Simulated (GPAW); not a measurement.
**KBr (Pm-3m): changed settings of a GW run in GPAW**

What do changed inputs do to GW on KBr (Pm-3m)?

Program: GPAW 26.7.0. Level of theory: LDA and many-body steps on it, plane waves. Results are calculated unless marked as measured.

### Step 1. The starting structure

Symmetry: Pm-3m, No. 221, cubic system. The conventional cell has a = 4.043 Å, b = 4.043 Å, c = 4.043 Å, α = 90.00°, β = 90.00°, γ = 90.00°. Nearest to K lie 8 Br at 3.50 Å. Nearest to Br lie 8 K at 3.50 Å. Farther neighbours and most contacts between anions are not listed.

Structure file:

```
K Br
1.0
     4.04350    0.00000    0.00000
     0.00000    4.04350    0.00000
     0.00000    0.00000    4.04350
K Br
1 1
Direct
  0.00000 0.00000 0.00000
  0.50000 0.50000 0.50000
```

The cell and positions are those that the Materials Project relaxed with its own functionals (PBE, PBE+U or r2SCAN), kept fixed. This is not the form that KBr usually takes at ambient conditions.

### Step 2. Base

This step: GPAW 26.7.0; G0W0 on LDA, plane waves, PAW.

Now the one-shot GW correction: screening in the RPA, then the self-energy of the levels asked for.

File run.py:

```python
import json
import numpy as np
from gpaw.mpi import world
from gpaw.response.g0w0 import G0W0

gw = G0W0('full.gpw',
    filename='gw',
    kpts=[0, 7],
    bands=(6, 10),
    ecut=100,
    nbands=150,
    integrate_gamma='WS',
    ppa=True)
gw.calculate()
res = {mode: {k: v for k, v in r.items() if k != 'sigma_eskwn'}
       for mode, r in gw.all_results.items()}

if world.rank == 0:
    with open('result.json', 'w') as f:
        json.dump(res, f, default=lambda x: x.tolist())
```

The run is started by

```sh
> mpirun -n 4 gpaw python run.py
```

Numbers of over 12 decimals in the logs are rounded to 6 here.

The log of the run:

```text
Using integrator: PointIntegrator
FrequencyGridDescriptor(from 0.000+0.000j to 0.000+27.211j eV, 2 points)
Nonperiodic BCs:  [False False False]
Using integrator: PointIntegrator
FrequencyGridDescriptor(from 0.000+0.000j to 0.000+27.211j eV, 2 points)
Nonperiodic BCs:  [False False False]
  ___  _ _ _
 |   || | | |
 | | || | | |
 |__ ||_____|
 |___|

BZ k-points: Symmetries present (total): 48

  [... matrices ...]
64 k-points: 4 x 4 x 4 Monkhorst-Pack grid + [1/8,1/8,1/8]
10 k-points in the irreducible part of the Brillouin zone
       k-points in crystal coordinates                weights
   0:     0.00000000    0.00000000    0.00000000          1/64
   1:     0.25000000    0.00000000    0.00000000          6/64
   2:     0.25000000    0.25000000    0.00000000         12/64
   3:     0.25000000    0.25000000    0.25000000          8/64
   4:     0.50000000    0.00000000    0.00000000          3/64
   5:     0.50000000    0.25000000    0.00000000         12/64
   6:     0.50000000    0.25000000    0.25000000         12/64
   7:     0.50000000    0.50000000    0.00000000          3/64
   8:     0.50000000    0.50000000    0.25000000          6/64
   9:     0.50000000    0.50000000    0.50000000          1/64

Distributing spins, k-points and bands (1 x 2 x 4) over 4 processes
Number of blocks: 1

Quasi particle states:
k-points (IBZ indices): [0, 7]
Band range: (6, 10)
  [... matrices ...]
Computational parameters:
Plane wave cut-off: 100 eV
Number of bands: 150
Coulomb cutoff: None
Broadening: 0.1 eV

fxc modes: GW
Kernel: RPA
Using Godby-Needs plasmon-pole approximation:
  Fitting energy: i*E0, E0 = 1.000 Hartree
Summing all q:

Calculating screened Coulomb potential
No Coulomb truncation
FrequencyGridDescriptor(from 0.000+0.000j to 0.000+27.211j eV, 2 points)
Removing empty qpoint cache files...

Calculating chi0 body with:
    Ground state adapter containing:
    Number of spins: 1
    Number of kpoints: 64
    Number of irreducible kpoints: 10
    Number of completely occupied states: 8
    Number of partially occupied states: 8
    Occupied states memory: 0.9765625 M / cpu

    Linear response parametrization:
    q_c: [0.0, 0.0, 0.0]
    Number of frequency points: 2
    Planewave cutoff: 100.0
    Number of bands: 150
    Number of planewaves: 147
    Broadening (eta): 1e-06
    comm.size: 4
    kncomm.size: 4
    blockcomm.size: 1

    Memory estimate of potentially large arrays:
        chi0_wGG: 0.659454 M / cpu
Integrating chi0 body.

Symmetries of q_c:
    Direct symmetries (Uq -> q): 48
    Indirect symmetries (TUq -> q): 0
In total 48 allowed symmetries.

  [... matrices ...]
10 groups of equivalent kpoints. 84.375% reduction.

Integral kind: response function
Integrating chi0 head and wings.

Symmetries of q_c:
    Direct symmetries (Uq -> q): 48
    Indirect symmetries (TUq -> q): 0
In total 48 allowed symmetries.

  [... matrices ...]
10 groups of equivalent kpoints. 84.375% reduction.

Integral kind: response function wings

Calculating chi0 body with:
    Ground state adapter containing:
    Number of spins: 1
    Number of kpoints: 64
    Number of irreducible kpoints: 10
    Number of completely occupied states: 8
    Number of partially occupied states: 8
    Occupied states memory: 0.9765625 M / cpu

    Linear response parametrization:
[... the further q-points ...]

Results:
f:      Occupation numbers
eps:     KS-eigenvalues [eV]
vxc:     KS vxc [eV]
exx:     Exact exchange [eV]
sigma:   Self-energies [eV]
dsigma:  Self-energy derivatives
Z:       Renormalization factors
qp:      QP-energies [eV]

k-point 0 (0): (0.000, 0.000, 0.000)                GW
band       f     eps     vxc     exx   sigma  dsigma       Z      qp
                                                                   GW
   6   1.000   0.362 -15.832 -19.366   1.835  -0.228   0.814  -1.020
   7   1.000   0.362 -15.832 -19.366   1.835  -0.228   0.814  -1.020
   8   0.000   4.110  -9.417  -5.070  -3.071  -0.162   0.861   5.208
   9   0.000   6.223  -8.797  -3.883  -3.195  -0.163   0.860   7.701

k-point 1 (7): (0.500, 0.500, 0.000)                GW
band       f     eps     vxc     exx   sigma  dsigma       Z      qp
                                                                   GW
   6   1.000  -0.791 -14.390 -18.337   2.011  -0.238   0.808  -2.354
   7   1.000   0.631 -16.205 -19.663   1.811  -0.227   0.815  -0.710
   8   0.000   5.545  -8.463  -3.866  -3.165  -0.161   0.862   6.779
   9   0.000   6.868 -10.029  -4.860  -3.257  -0.168   0.856   8.505
```

Elapsed: 24 s, on 4 MPI ranks of Arm Neoverse V2, shared host; peak memory 1.1 GiB; 94 s of CPU time.

Numbers from this step:

* G0W0 gap on the points computed: 5.918 eV
* least direct G0W0 gap on the computed points: 6.228 eV
* Z at the valence top: 0.8148
* Z at the conduction bottom: 0.8606
* starting gap on the mesh: 3.479 eV
* k of the valence top: 0.5, 0.5, 0
* k of the conduction bottom: 0, 0, 0

The gap on the mesh goes from 3.48 eV to 5.92 eV, a correction of +2.44 eV.

### Step 3. Fewer bands

Edit run.py of step 2 so:

```diff
@@ -10,3 +10,3 @@
     ecut=100,
-    nbands=150,
+    nbands=12,
     integrate_gamma='WS',
```

The run is started by

```sh
> mpirun -n 4 gpaw python run.py
```

The log of the run:

```text
Using integrator: PointIntegrator
FrequencyGridDescriptor(from 0.000+0.000j to 0.000+27.211j eV, 2 points)
Nonperiodic BCs:  [False False False]
Using integrator: PointIntegrator
FrequencyGridDescriptor(from 0.000+0.000j to 0.000+27.211j eV, 2 points)
Nonperiodic BCs:  [False False False]
  ___  _ _ _
 |   || | | |
 | | || | | |
 |__ ||_____|
 |___|

BZ k-points: Symmetries present (total): 48

  [... matrices ...]
64 k-points: 4 x 4 x 4 Monkhorst-Pack grid + [1/8,1/8,1/8]
10 k-points in the irreducible part of the Brillouin zone
       k-points in crystal coordinates                weights
   0:     0.00000000    0.00000000    0.00000000          1/64
   1:     0.25000000    0.00000000    0.00000000          6/64
   2:     0.25000000    0.25000000    0.00000000         12/64
[...]
8:     0.50000000    0.50000000    0.25000000          6/64
   9:     0.50000000    0.50000000    0.50000000          1/64

Distributing spins, k-points and bands (1 x 2 x 4) over 4 processes
Number of blocks: 1

Quasi particle states:
k-points (IBZ indices): [0, 7]
Band range: (6, 10)
  [... matrices ...]
Computational parameters:
Plane wave cut-off: 100 eV
Number of bands: 12
Coulomb cutoff: None
Broadening: 0.1 eV

fxc modes: GW
Kernel: RPA
Using Godby-Needs plasmon-pole approximation:
  Fitting energy: i*E0, E0 = 1.000 Hartree
Summing all q:

Calculating screened Coulomb potential
No Coulomb truncation
FrequencyGridDescriptor(from 0.000+0.000j to 0.000+27.211j eV, 2 points)
Removing empty qpoint cache files...

Calculating chi0 body with:
    Ground state adapter containing:
    Number of spins: 1
    Number of kpoints: 64
    Number of irreducible kpoints: 10
    Number of completely occupied states: 8
    Number of partially occupied states: 8
[...]
Number of frequency points: 2
    Planewave cutoff: 100.0
    Number of bands: 12
    Number of planewaves: 147
    Broadening (eta): 1e-06
    comm.size: 4
    kncomm.size: 4
    blockcomm.size: 1

    Memory estimate of potentially large arrays:
        chi0_wGG: 0.659454 M / cpu
Integrating chi0 body.

Symmetries of q_c:
    Direct symmetries (Uq -> q): 48
    Indirect symmetries (TUq -> q): 0
In total 48 allowed symmetries.

  [... matrices ...]
10 groups of equivalent kpoints. 84.375% reduction.

Integral kind: response function
Integrating chi0 head and wings.

Symmetries of q_c:
    Direct symmetries (Uq -> q): 48
    Indirect symmetries (TUq -> q): 0
In total 48 allowed symmetries.

  [... matrices ...]
10 groups of equivalent kpoints. 84.375% reduction.

Integral kind: response function wings

Calculating chi0 body with:
    Ground state adapter containing:
    Number of spins: 1
    Number of kpoints: 64
    Number of irreducible kpoints: 10
    Number of completely occupied states: 8
    Number of partially occupied states: 8
    Occupied states memory: 0.9765625 M / cpu

    Linear response parametrization:
[... the further q-points ...]

Results:
f:      Occupation numbers
eps:     KS-eigenvalues [eV]
vxc:     KS vxc [eV]
exx:     Exact exchange [eV]
sigma:   Self-energies [eV]
dsigma:  Self-energy derivatives
Z:       Renormalization factors
qp:      QP-energies [eV]

k-point 0 (0): (0.000, 0.000, 0.000)                GW
band       f     eps     vxc     exx   sigma  dsigma       Z      qp
                                                                   GW
   6   1.000   0.362 -15.832 -19.366   2.491  -0.209   0.827  -0.500
   7   1.000   0.362 -15.832 -19.366   2.484  -0.210   0.827  -0.505
   8   0.000   4.110  -9.417  -5.070  -1.525  -0.139   0.878   6.588
[...]
k-point 1 (7): (0.500, 0.500, 0.000)                GW
band       f     eps     vxc     exx   sigma  dsigma       Z      qp
                                                                   GW
[...]
8   0.000   5.545  -8.463  -3.866  -1.604  -0.137   0.879   8.177
   9   0.000   6.868 -10.029  -4.860  -1.184  -0.110   0.901  10.459
```

The job ended after 6.1 s (4 MPI ranks; peak memory 1 GiB; 24 s of CPU time).

Numbers from this step:

| Quantity | Value |
| --- | --- |
| G0W0 gap on the points computed | 6.771 eV |
| least direct G0W0 gap on the computed points | 7.088 eV |
| Z at the valence top | 0.8309 |
| Z at the conduction bottom | 0.8783 |
| starting gap on the mesh | 3.479 eV |
| k of the valence top | 0.5, 0.5, 0 |
| k of the conduction bottom | 0, 0, 0 |

### Step 4. Low response cutoff

Edit run.py of step 3 so:

```diff
@@ -9,4 +9,4 @@
     bands=(6, 10),
-    ecut=100,
-    nbands=12,
+    ecut=20,
+    nbands=150,
     integrate_gamma='WS',
```

The run is started by

```sh
> mpirun -n 4 gpaw python run.py
```

The log of the run:

```text
Using integrator: PointIntegrator
FrequencyGridDescriptor(from 0.000+0.000j to 0.000+27.211j eV, 2 points)
Nonperiodic BCs:  [False False False]
Using integrator: PointIntegrator
FrequencyGridDescriptor(from 0.000+0.000j to 0.000+27.211j eV, 2 points)
Nonperiodic BCs:  [False False False]
  ___  _ _ _
 |   || | | |
 | | || | | |
 |__ ||_____|
 |___|

BZ k-points: Symmetries present (total): 48

  [... matrices ...]
64 k-points: 4 x 4 x 4 Monkhorst-Pack grid + [1/8,1/8,1/8]
10 k-points in the irreducible part of the Brillouin zone
       k-points in crystal coordinates                weights
   0:     0.00000000    0.00000000    0.00000000          1/64
   1:     0.25000000    0.00000000    0.00000000          6/64
   2:     0.25000000    0.25000000    0.00000000         12/64
[...]
8:     0.50000000    0.50000000    0.25000000          6/64
   9:     0.50000000    0.50000000    0.50000000          1/64

Distributing spins, k-points and bands (1 x 2 x 4) over 4 processes
Number of blocks: 1

Quasi particle states:
k-points (IBZ indices): [0, 7]
Band range: (6, 10)
  [... matrices ...]
Computational parameters:
Plane wave cut-off: 20 eV
Number of bands: 150
Coulomb cutoff: None
Broadening: 0.1 eV

fxc modes: GW
Kernel: RPA
Using Godby-Needs plasmon-pole approximation:
  Fitting energy: i*E0, E0 = 1.000 Hartree
Summing all q:

Calculating screened Coulomb potential
No Coulomb truncation
FrequencyGridDescriptor(from 0.000+0.000j to 0.000+27.211j eV, 2 points)
Removing empty qpoint cache files...

Calculating chi0 body with:
    Ground state adapter containing:
    Number of spins: 1
    Number of kpoints: 64
    Number of irreducible kpoints: 10
    Number of completely occupied states: 8
    Number of partially occupied states: 8
[...]
Number of frequency points: 2
    Planewave cutoff: 20.0
    Number of bands: 150
    Number of planewaves: 19
    Broadening (eta): 1e-06
    comm.size: 4
    kncomm.size: 4
    blockcomm.size: 1

    Memory estimate of potentially large arrays:
        chi0_wGG: 0.011017 M / cpu
Integrating chi0 body.

Symmetries of q_c:
    Direct symmetries (Uq -> q): 48
    Indirect symmetries (TUq -> q): 0
In total 48 allowed symmetries.

  [... matrices ...]
10 groups of equivalent kpoints. 84.375% reduction.

Integral kind: response function
Integrating chi0 head and wings.

Symmetries of q_c:
    Direct symmetries (Uq -> q): 48
    Indirect symmetries (TUq -> q): 0
In total 48 allowed symmetries.

  [... matrices ...]
10 groups of equivalent kpoints. 84.375% reduction.

Integral kind: response function wings

Calculating chi0 body with:
    Ground state adapter containing:
    Number of spins: 1
    Number of kpoints: 64
    Number of irreducible kpoints: 10
    Number of completely occupied states: 8
    Number of partially occupied states: 8
    Occupied states memory: 0.9765625 M / cpu

    Linear response parametrization:
[... the further q-points ...]

Results:
f:      Occupation numbers
eps:     KS-eigenvalues [eV]
vxc:     KS vxc [eV]
exx:     Exact exchange [eV]
sigma:   Self-energies [eV]
dsigma:  Self-energy derivatives
Z:       Renormalization factors
qp:      QP-energies [eV]

k-point 0 (0): (0.000, 0.000, 0.000)                GW
band       f     eps     vxc     exx   sigma  dsigma       Z      qp
                                                                   GW
   6   1.000   0.362 -15.832 -19.366   2.332  -0.202   0.832  -0.638
   7   1.000   0.362 -15.832 -19.366   2.332  -0.202   0.832  -0.638
   8   0.000   4.110  -9.417  -5.070  -3.114  -0.160   0.862   5.172
[...]
k-point 1 (7): (0.500, 0.500, 0.000)                GW
band       f     eps     vxc     exx   sigma  dsigma       Z      qp
                                                                   GW
[...]
8   0.000   5.545  -8.463  -3.866  -3.184  -0.160   0.862   6.763
   9   0.000   6.868 -10.029  -4.860  -3.178  -0.163   0.860   8.581
```

The job ended after 12 s (4 MPI ranks; peak memory 0.93 GiB).

This step gave:

```yaml
g0w0_gap_on_the_points_computed: 5.478 eV
least_direct_g0w0_gap_on_the_computed_points: 5.810 eV
z_at_the_valence_top: 0.8337
z_at_the_conduction_bottom: 0.8620
starting_gap_on_the_mesh: 3.479 eV
k_of_the_valence_top: 0.5, 0.5, 0
k_of_the_conduction_bottom: 0, 0, 0
```

### Step 5. Treatment of q = 0

Edit run.py of step 4 so:

```diff
@@ -9,5 +9,5 @@
     bands=(6, 10),
-    ecut=20,
+    ecut=100,
     nbands=150,
-    integrate_gamma='WS',
+    integrate_gamma='reciprocal',
     ppa=True)
```

The run is started by

```sh
> mpirun -n 4 gpaw python run.py
```

The log of the run:

```text
Using integrator: PointIntegrator
FrequencyGridDescriptor(from 0.000+0.000j to 0.000+27.211j eV, 2 points)
Nonperiodic BCs:  [False False False]
Using integrator: PointIntegrator
FrequencyGridDescriptor(from 0.000+0.000j to 0.000+27.211j eV, 2 points)
Nonperiodic BCs:  [False False False]
  ___  _ _ _
 |   || | | |
 | | || | | |
 |__ ||_____|
 |___|

BZ k-points: Symmetries present (total): 48

  [... matrices ...]
64 k-points: 4 x 4 x 4 Monkhorst-Pack grid + [1/8,1/8,1/8]
10 k-points in the irreducible part of the Brillouin zone
[...]
GW
   6   1.000   0.362 -15.832 -19.366   1.797  -0.226   0.816  -1.054
   7   1.000   0.362 -15.832 -19.366   1.797  -0.226   0.816  -1.054
   8   0.000   4.110  -9.417  -5.070  -3.036  -0.160   0.862   5.240
[...]
k-point 1 (7): (0.500, 0.500, 0.000)                GW
band       f     eps     vxc     exx   sigma  dsigma       Z      qp
                                                                   GW
[...]
8   0.000   5.545  -8.463  -3.866  -3.121  -0.158   0.863   6.820
   9   0.000   6.868 -10.029  -4.860  -3.213  -0.165   0.858   8.546
```

Wall time 23 s (4 MPI ranks); peak memory 1.1 GiB.

This step gave:

* G0W0 gap on the points computed: 5.983 eV
* least direct G0W0 gap on the computed points: 6.294 eV
* starting gap on the mesh: 3.479 eV
* k of the valence top: 0.5, 0.5, 0
* k of the conduction bottom: 0, 0, 0

Against G0W0 in GPAW (4×4×4 mesh, 150 bands, screening to 100 eV, Godby-Needs plasmon pole), the gap moves by +0.065 eV.

### Step 6. Unknown kernel

This step: G0W0 with a vertex from the B3LYP kernel on LDA, plane waves, PAW.

Edit run.py of step 5 so:

```diff
@@ -11,4 +11,5 @@
     nbands=150,
-    integrate_gamma='reciprocal',
-    ppa=True)
+    integrate_gamma='WS',
+    ppa=True,
+    xc='B3LYP')
 gw.calculate()
```

The run is started by

```sh
> mpirun -n 4 gpaw python run.py
```

The log of the run:

```text
Using integrator: PointIntegrator
FrequencyGridDescriptor(from 0.000+0.000j to 0.000+27.211j eV, 2 points)
Nonperiodic BCs:  [False False False]
Using integrator: PointIntegrator
FrequencyGridDescriptor(from 0.000+0.000j to 0.000+27.211j eV, 2 points)
Nonperiodic BCs:  [False False False]

--- the script ended with ---
AttributeError: 'XCFlags' object has no attribute 'xc'
```

Elapsed: 12 s, on 4 MPI ranks; peak memory 0.54 GiB.

The run stopped with an error after 12 s.

The program's words: AttributeError: 'XCFlags' object has no attribute 'xc'

The fault put into this input: unknown kernel.

### Step 7. Bands and relbands given together

This step: G0W0 on LDA, plane waves, PAW.

Edit run.py of step 6 so:

```diff
@@ -10,6 +10,6 @@
     ecut=100,
-    nbands=150,
     integrate_gamma='WS',
     ppa=True,
-    xc='B3LYP')
+    ecut_extrapolation=False,
+    relbands=(-1, 1))
 gw.calculate()
```

The run is started by

```sh
> mpirun -n 4 gpaw python run.py
```

The log of the run:

```text
Using integrator: PointIntegrator
FrequencyGridDescriptor(from 0.000+0.000j to 0.000+27.211j eV, 2 points)
Nonperiodic BCs:  [False False False]
Using integrator: PointIntegrator
FrequencyGridDescriptor(from 0.000+0.000j to 0.000+27.211j eV, 2 points)
Nonperiodic BCs:  [False False False]

--- the script ended with ---
ValueError: Use bands or relbands!
```

It took 12 s on 4 MPI ranks; peak memory 0.54 GiB.

The run stopped with an error after 12 s.

The program's words: ValueError: Use bands or relbands!

The fault put into this input: bands and relbands given together.

### Step 8. Side by side

Times are wall times on 4 MPI ranks of Arm Neoverse V2, shared host, good to a factor of about two.

| run | mesh | bands | screening cutoff (eV) | DFT gap (eV) | gap on the mesh (eV) | direct (eV) | time |
| --- | --- | --- | --- | --- | --- | --- | --- |
| base | 4×4×4 | 150 | 100 | 3.479 | 5.918 | 6.228 | 24 s |
| fewer bands | 4×4×4 | 12 | 100 | 3.479 | 6.771 | 7.088 | 6.1 s |
| low response cutoff | 4×4×4 | 150 | 20 | 3.479 | 5.478 | 5.810 | 12 s |
| treatment of q = 0 | 4×4×4 | 150 | 100 | 3.479 | 5.983 | 6.294 | 23 s |

### Step 9. What came out

```yaml
base: 5.918 eV
fewer_bands: 6.771 eV
low_response_cutoff: 5.478 eV
treatment_of_q_0: 5.983 eV
known_limits: not at the basis limit; no spin-orbit coupling; coarse k mesh
```

Fewer bands: +0.853 eV against base (keys changed: nbands). Low response cutoff: −0.440 eV against base (keys changed: ecut_chi). Treatment of q = 0: +0.065 eV against base (keys changed: integrate_gamma). Bands and cutoff are finite, so the gap is not at the basis limit. The miss can reach some tenths of an eV and take either sign; the mesh is an error of its own. These stock PAW sets were not made for GW; the filled d or f shell of Br lies in the frozen core, which bears on start and correction. In the G0W0 runs levels were corrected at 2 k points alone, so a gap called «on the mesh» is the least over those, and an edge elsewhere would be missed. The 4×4×4 mesh is coarse for this cell, which bears on the long-range parts of exchange and screening. The many-body steps are scalar-relativistic: spin-orbit coupling is not in them.

[Paths, hosts, dates, memory and timing lines, banners, echoed tables and standing remarks are left out of the program output.]

[Logs are printed without paths, hosts, clocks, repeated set-up lines and the standing remarks that a program may print on its own settings, such as how far it seeks lower states.]

[Runs of the session that timed out or met a known fault of the program may be left out.]

[Hosts, paths, dates, database ids (printed as entryN), source tags and the programs' standing remarks are cut or masked in the printed files.]
